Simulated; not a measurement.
# LaCrGe3: parallel and opposed starts

A self-consistent run ends on one state, which hangs on the start. Several orders of LaCrGe3 are therefore started and their energies compared.

Main program and level: unnamed code; PBE; plane-wave spin-polarised DFT, collinear, PAW, self-consistent single point; PAW set soft_1.

The experiments to compare with:

For LaCrGe3, hexagonal BaNiO3-type (earlier literature measurement), “Magnetic fluctuations in the itinerant ferromagnet LaCrGe3 studied by 139La NMR” (2019, arxiv:1906.00249) quotes earlier work: moment (ordered Cr moment along c from neutron diffraction) 1.22 μB.

Most raw output is cut from this account.

### 1. Starting point

The structure is hexagonal, space group P6_3/mmc (No. 194). The conventional cell has a = 6.200 Å, b = 6.200 Å, c = 5.766 Å, α = 90.00°, β = 90.00°, γ = 120.00°. Nearest to La lie 12 Ge at 3.11 to 3.25 Å. Nearest to Cr lie 6 Ge at 2.53 Å. Ge has 2 Cr at 2.53 Å and 2 Ge at 2.60 Å and 4 La at 3.11 to 3.25 Å nearest. Farther neighbours are not listed.

Coordinates:

```cif
data_structure
_symmetry_space_group_name_H-M 'P 1'
_symmetry_Int_Tables_number 1
_cell_length_a 6.2004
_cell_length_b 6.2004
_cell_length_c 5.7660
_cell_angle_alpha 90.000
_cell_angle_beta 90.000
_cell_angle_gamma 120.000
_cell_volume 191.98
loop_
_atom_site_label
_atom_site_type_symbol
_atom_site_fract_x
_atom_site_fract_y
_atom_site_fract_z
_atom_site_occupancy
La1 La 0.33333 0.66667 0.75000 1
La2 La 0.66667 0.33333 0.25000 1
Cr3 Cr 0.00000 0.00000 0.00000 1
Cr4 Cr 0.00000 0.00000 0.50000 1
Ge5 Ge 0.19335 0.38670 0.25000 1
Ge6 Ge 0.80665 0.19335 0.75000 1
Ge7 Ge 0.61330 0.80665 0.25000 1
Ge8 Ge 0.80665 0.61330 0.75000 1
Ge9 Ge 0.19335 0.80665 0.25000 1
Ge10 Ge 0.38670 0.19335 0.75000 1
```

### 2. Start 1: ferro ++

The first start has every moment pointing the same way.

Input file input.yaml:

```yaml
crystal:
  lattice:
    - [6.2004, 0.0, 0.0]
    - [-3.1002, 5.3697039136, 0.0]
    - [0.0, 0.0, 5.766]
  atoms:
    - { symbol: La, position: [0.3333333333, 0.6666666667, 0.75] }
    - { symbol: La, position: [0.6666666667, 0.3333333333, 0.25] }
    - { symbol: Cr, position: [0.0, 0.0, 0.0], spin: 2.5 }
    - { symbol: Cr, position: [0.0, 0.0, 0.5], spin: 2.5 }
    - { symbol: Ge, position: [0.19335, 0.3867, 0.25] }
    - { symbol: Ge, position: [0.80665, 0.19335, 0.75] }
    - { symbol: Ge, position: [0.6133, 0.80665, 0.25] }
    - { symbol: Ge, position: [0.80665, 0.6133, 0.75] }
    - { symbol: Ge, position: [0.19335, 0.80665, 0.25] }
    - { symbol: Ge, position: [0.3867, 0.19335, 0.75] }
magnetization:
  spin_polarized: true
kpoints:
  mp_grid: { grid: [6, 6, 6] }
hamiltonian:
  xc: pbe
  pseudopotentials: { kind: paw, paw: { folder: soft_1 } }
scf:
  occupations: { method: fermi_dirac, width: 0.05 }
  lower_state_search: "off"
checkpoint:
  write: ground.run
  compress: false
  write_wavefunctions: false
  write_every: 100000
```

Command:

```bash
$ dft run input.yaml --threads 4 --pin off --max-ram 15360MiB --backend cpu --events-out ev --progress --plain --runs-dir out
```

The job ended after 19 s (4 threads of AMD EPYC 7R43, shared host; peak memory 1.2 GiB; 73 s of CPU time).

Site moment by atom:

```
atom  site moment (μB)
 La1             -0.06
 La2             -0.06
 Cr3              1.53
 Cr4              1.53
 Ge5             -0.04
 Ge6             -0.04
 Ge7             -0.04
 Ge8             -0.04
 Ge9             -0.04
Ge10             -0.04
```

The run ends ferromagnetic, with moments up to 1.53 μB.

### 3. Order 2, typed as antiferro +−

Now an order with opposed moments, at the same cutoff and smearing.

Changes to input.yaml since step 2:

```diff
@@ -9,3 +9,3 @@
     - { symbol: Cr, position: [0.0, 0.0, 0.0], spin: 2.5 }
-    - { symbol: Cr, position: [0.0, 0.0, 0.5], spin: 2.5 }
+    - { symbol: Cr, position: [0.0, 0.0, 0.5], spin: -2.5 }
     - { symbol: Ge, position: [0.19335, 0.3867, 0.25] }
```

It took 23 s on 4 threads; peak memory 1.3 GiB.

Site moment by atom:

```csv
atom,site moment (μB)
La1,0.00
La2,0.00
Cr3,1.68
Cr4,-1.68
Ge5,0.00
Ge6,0.00
Ge7,0.00
Ge8,0.00
Ge9,0.00
Ge10,0.00
```

The run ends antiferromagnetic, with moments up to 1.68 μB, 18.2 meV an atom above the first run in free energy.

### 4. Energies of the orders

Lowest of the starts tried; no proof of the ground state. Ranking, by row:

```csv
typed order,final state,order kept,energy over the lowest (meV an atom),energy (meV a magnetic atom),largest moment (μB),net moment (μB a cell),atoms
ferro ++,ferromagnetic,yes,0,0,1.526,2.675,10
antiferro +-,antiferromagnetic,yes,18.15,90.77,1.679,0,10
```

### 5. Results

```yaml
lowest_state_found: ferromagnetic (typed ferro ++)
largest_site_moment_in_that_state: 1.53 μB
net_moment_a_cell_in_that_state: 2.68 μB
next_state: antiferromagnetic, 90.8 meV a magnetic atom higher
```

In words: Of the runs that finished, the ferromagnetic state from the start «ferro ++» lies lowest, with moments up to 1.53 μB, 91 meV a magnetic atom below the next, an antiferromagnetic state. A coupling run on the lowest state with moments reads a negative rotation (-17 meV a cell at q = (0.00, 0.00, 0.00) of its cell, a point of a coarse mesh), so another order, collinear or not, may lie lower; for orders in the ranking the self-consistent energies outweigh this reading.

What this leaves open: Only free energies at a smearing of 0.05 eV are compared; with states at the Fermi level the differences shift at zero width. Only the starts of this study were tried; further patterns, canted and longer-period orders are not in the ranking. Computed site moments are spin alone, inside a sphere; measured ones hold the orbital part as well. The cell is a database entry; whether it is the phase that this substance takes at low temperature was not checked, so the results belong to this structure alone. The program's own search for lower states was off in the run that this rests on.

Comparison with the measured values:

| quantity | measured | PBE |
| --- | --- | --- |
| moment (Cr) (μB) | 1.22 | 1.53 (+25.1 %) |

Measured values from arxiv:1906.00249 (2019).

How well it matches: The moment is off by +25.1 %. No cell relaxation is part of this session.

[Logs and program files are shortened in this print: banners, set-up blocks, solver, clock and traceback lines can be left out without a mark of their own.]

[Logs are printed without paths, hosts, clocks, repeated set-up lines and the standing remarks that a program may print on its own settings, such as how far it seeks lower states.]

[Hosts, paths, dates, database ids (printed as entryN), source tags and the programs' standing remarks are cut or masked in the printed files.]

[Where a cell is said to come from a database of computed structures, the database is the Materials Project.]
